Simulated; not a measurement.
# Angle-resolved view of monolayer GeS, strain +2 %, part 3 of 3

Wanted: the bands by layer, the work function or ionisation potential, and valence spectra of monolayer GeS, strain +2 %.

DFT, PBEsol, plane-wave PAW, scalar-relativistic; PAW set soft_1.

So far, gap on the k-mesh (eV): step 2 (the crystal that the slab is cut from) 1.05.

## Step 4: Bands by layer (continued)

Sums over each group's atoms; left-over states aren't shared out by site. Site centres, by row:

| group | element | shell | occupied states | centre of occupied part (eV) | centre up to the window's top (eV) |
| --- | --- | --- | --- | --- | --- |
| layer 1 | Ge | 4s | 1.85 | -6.445 | -5.905 |
| layer 1 | Ge | 4p | 1.93 | -4.269 | 0.7112 |
| layer 1 | Ge | 3d | 9.998 | -24.02 | -24.02 |
| layer 1 | S | 3s | 1.721 | -11.46 | -9.674 |
| layer 1 | S | 3p | 4.41 | -3.094 | -1.64 |
| layer 2 | S | 3s | 1.721 | -11.46 | -9.674 |
| layer 2 | S | 3p | 4.41 | -3.094 | -1.64 |
| layer 2 | Ge | 4s | 1.85 | -6.445 | -5.905 |
| layer 2 | Ge | 4p | 1.93 | -4.269 | 0.7112 |
| layer 2 | Ge | 3d | 9.998 | -24.02 | -24.02 |

The broadened DOS, unweighted empty DOS by E, zero at the valence-band maximum; read off at these points:

| E (eV) | broadened DOS, unweighted empty DOS (states/eV/cell) |
| --- | --- |
| -0.96 | 0 |
| -0.76 | 0 |
| -0.56 | 0 |
| -0.36 | 0 |
| -0.16 | 0 |
| 0.04 | 0 |
| 0.24 | 0 |
| 0.44 | 0 |
| 0.64 | 0 |
| 0.84 | 7.8e-5 |
| 1.04 | 0.00161 |
| 1.24 | 0.0166 |
| 1.44 | 0.0914 |
| 1.64 | 0.318 |
| 1.84 | 0.804 |
| 1.94 | 1.15 |
| 2.14 | 1.86 |
| 2.34 | 2.57 |
| 2.54 | 3.41 |
| 2.74 | 3.75 |
| 2.94 | 3.24 |
| 3.14 | 2.93 |
| 3.34 | 3.23 |
| 3.54 | 3.53 |
| 3.74 | 3.73 |
| 3.94 | 3.85 |
| 4.14 | 3.62 |
| 4.34 | 3.08 |
| 4.54 | 2.83 |
| 4.74 | 3.16 |

The spectra weight each projected shell by its atomic cross section (Dirac–Hartree–Slater) and angular factor, for linear light with the analyser at 30° from the polarisation. Broadening, on top of any smearing of the DOS itself: a Gaussian of 0.2 eV and a Lorentzian of 0.1 eV plus 0 times the binding energy (full widths), Fermi edge at 300 K. Each atom is damped by exp[−depth/(λ cos θ)], θ = 60° from the normal, λ from the universal curve. Curves are cut 10 eV under the photon energy, above any shell that the free atom's threshold puts out of reach, or at the lower edge of the window: 11.1 eV at 21.2 eV, 26 eV at 150 eV, 26 eV at 1486.7 eV and 26 eV at 8047.8 eV. Dipole terms alone, which is rough above 3 keV; no background, satellites or final-state effects.

How the area divides among the shells (%):

| shell | 21.2 eV | 150 eV | 1486.7 eV | 8047.8 eV |
| --- | --- | --- | --- | --- |
| Ge 4s | 0.0 | 1.2 | 7.4 | 44.7 |
| Ge 4p | 20.4 | 0.4 | 3.3 | 5.4 |
| Ge 3d | 0.0 | 89.7 | 75.8 | 19.1 |
| S 3s | 0.0 | 2.6 | 9.0 | 28.6 |
| S 3p | 79.6 | 6.2 | 4.5 | 2.3 |

Cross sections used, in Mb an electron:

| shell | 21.2 eV | 150 eV | 1486.7 eV | 8047.8 eV |
| --- | --- | --- | --- | --- |
| Ge 4s | 0.0022 | 0.028 | 7.4e-4 | 2.2e-5 |
| Ge 4p | 0.73 | 0.012 | 3.6e-4 | 3.5e-6 |
| Ge 3d | - | 0.63 | 0.0019 | 3.0e-6 |
| S 3s | - | 0.067 | 9.8e-4 | 1.5e-5 |
| S 3p | 1.1 | 0.071 | 2.5e-4 | 8.4e-7 |

Regions along c: top from 10.0 to 14.1 Å, middle from 8.2 to 9.4 Å. The top region's edge passes close to a layer, so the weights are only a guide.

States with weight above 0.08 nearest the zero at X of the zone, within the window kept, -7.0 to 4.2 eV (levels that the program groups as degenerate share a row):

| E (eV) | weight, total | weight, top | weight, middle |
| --- | --- | --- | --- |
| -3.17 | 2.00 | 0.41 | 0.57 |
| -2.17 | 2.00 | 0.44 | 0.48 |
| -0.90 | 2.00 | 0.57 | 0.39 |
| 2.00 | 2.00 | 0.54 | 0.29 |
| 2.85 | 2.00 | 0.51 | 0.30 |
| 4.06 | 2.00 | 0.61 | 0.28 |

States with weight above 0.08 nearest the zero at Γ of the zone, within the window kept, -7.0 to 4.2 eV (levels that the program groups as degenerate share a row):

| E (eV) | weight, total | weight, top | weight, middle |
| --- | --- | --- | --- |
| -4.84 | 1.00 | 0.28 | 0.17 |
| -4.05 | 1.00 | 0.31 | 0.23 |
| -3.44 | 1.00 | 0.19 | 0.26 |
| -3.03 | 1.00 | 0.17 | 0.23 |
| -1.55 | 1.00 | 0.23 | 0.11 |
| -1.42 | 1.00 | 0.27 | 0.10 |
| 0.00 | 1.00 | 0.34 | 0.21 |
| 2.03 | 1.00 | 0.33 | 0.14 |
| 2.73 | 1.00 | 0.19 | 0.25 |
| 3.45 | 1.00 | 0.24 | 0.17 |

States with weight above 0.08 nearest the zero at Y of the zone, within the window kept, -7.0 to 4.2 eV (levels that the program groups as degenerate share a row):

| E (eV) | weight, total | weight, top | weight, middle |
| --- | --- | --- | --- |
| -2.45 | 2.00 | 0.59 | 0.56 |
| -2.07 | 2.00 | 0.38 | 0.37 |
| -0.40 | 2.00 | 0.43 | 0.47 |
| 2.24 | 2.00 | 0.56 | 0.23 |
| 3.64 | 2.00 | 0.50 | 0.30 |
| 3.94 | 2.00 | 0.62 | 0.28 |

States with weight above 0.08 nearest the zero at S of the zone, within the window kept, -7.0 to 4.2 eV (levels that the program groups as degenerate share a row):

| E (eV) | weight, total | weight, top | weight, middle |
| --- | --- | --- | --- |
| -4.30 | 2.00 | 0.42 | 0.47 |
| -3.56 | 2.00 | 0.50 | 0.34 |
| -1.12 | 2.00 | 0.66 | 0.36 |
| 3.72 | 2.00 | 0.59 | 0.44 |

The largest force component on a free atom is 0.020 eV/Å, so the atoms are at rest for these settings too.

## Step 5: Outcome

| Quantity | Value |
| --- | --- |
| ionisation potential | 5.16 eV |
| electron affinity (Kohn–Sham) | 3.44 eV |

**Reading.** The valence top of monolayer GeS, strain +2 % lies 5.16 eV below the vacuum and the lowest empty level 3.44 eV. The gap on the path is indirect, from a point between Γ and Y to a point between X and Γ. The scalar-relativistic gap is 0.66 eV wider than in the crystal as given, the usual direction, since the bands that disperse along the stacking narrow in few sheets; relaxation of the sheet may add to it. At 21.2 eV the valence spectrum has its highest listed peaks within 10.7 eV at 0.4 eV (S 3p), 0.9 eV (S 3p), 2.4 eV (S 3p), 3.1 eV (S 3p) and 3.5 eV (S 3p). At 1486.7 eV the valence spectrum has its highest listed peaks within 13 eV at 0.9 eV (mixed, Ge 4s leading), 3.6 eV (mixed, S 3p leading), 7.8 eV (Ge 4s), 12.2 eV (S 3s) and 12.9 eV (S 3s), and the deeper Ge 3d line at 24.0 eV is higher still (without the spin–orbit splitting that a measurement shows). The shell named is the one with most of the intensity, cross sections included, not always the one with most states there. In the main run, from 1486.7 eV towards hard X-rays the Ge 4s share grows by 37 points, as its cross section falls more slowly with photon energy than those of the shells it gains on. The strain counts from the parent's lattice, not from this functional's own. Where the k-mesh misses a band edge that the path finds, ionisation potential and affinity are moved to the path's edges (step: bands). Semilocal functionals put filled localised shells such as Ge 3d too near the top of the filled states. The affinity uses the Kohn–Sham gap, which is too small, so the true affinity is lower and the true ionisation potential usually higher.

Wall times of the underlying runs (GeS, cutoff 420 eV), all on 4 threads of Intel Xeon at 2.50GHz (Skylake/Cascade Lake), shared host:

| run | level | atoms | k-mesh | dense mesh | wall time |
| --- | --- | --- | --- | --- | --- |
| SCF and DOS | PBEsol | 8 | 4×8×6 | 4×12×10 | 42 s |
| relaxation of atoms | PBEsol+D3(BJ) | 4 | 6×6×1 | – | 26 s |
| SCF, states at listed k-points and DOS | PBEsol | 4 | 8×6×1 | – | 28 s |

[Hosts, paths, dates, database ids (printed as entryN), source tags and the programs' standing remarks are cut or masked in the printed files.]

[Maps of the electrostatic potential energy from the program leave out the sawtooth potential of an applied field or a dipole correction, so their vacuum need not be flat; work functions include it.]
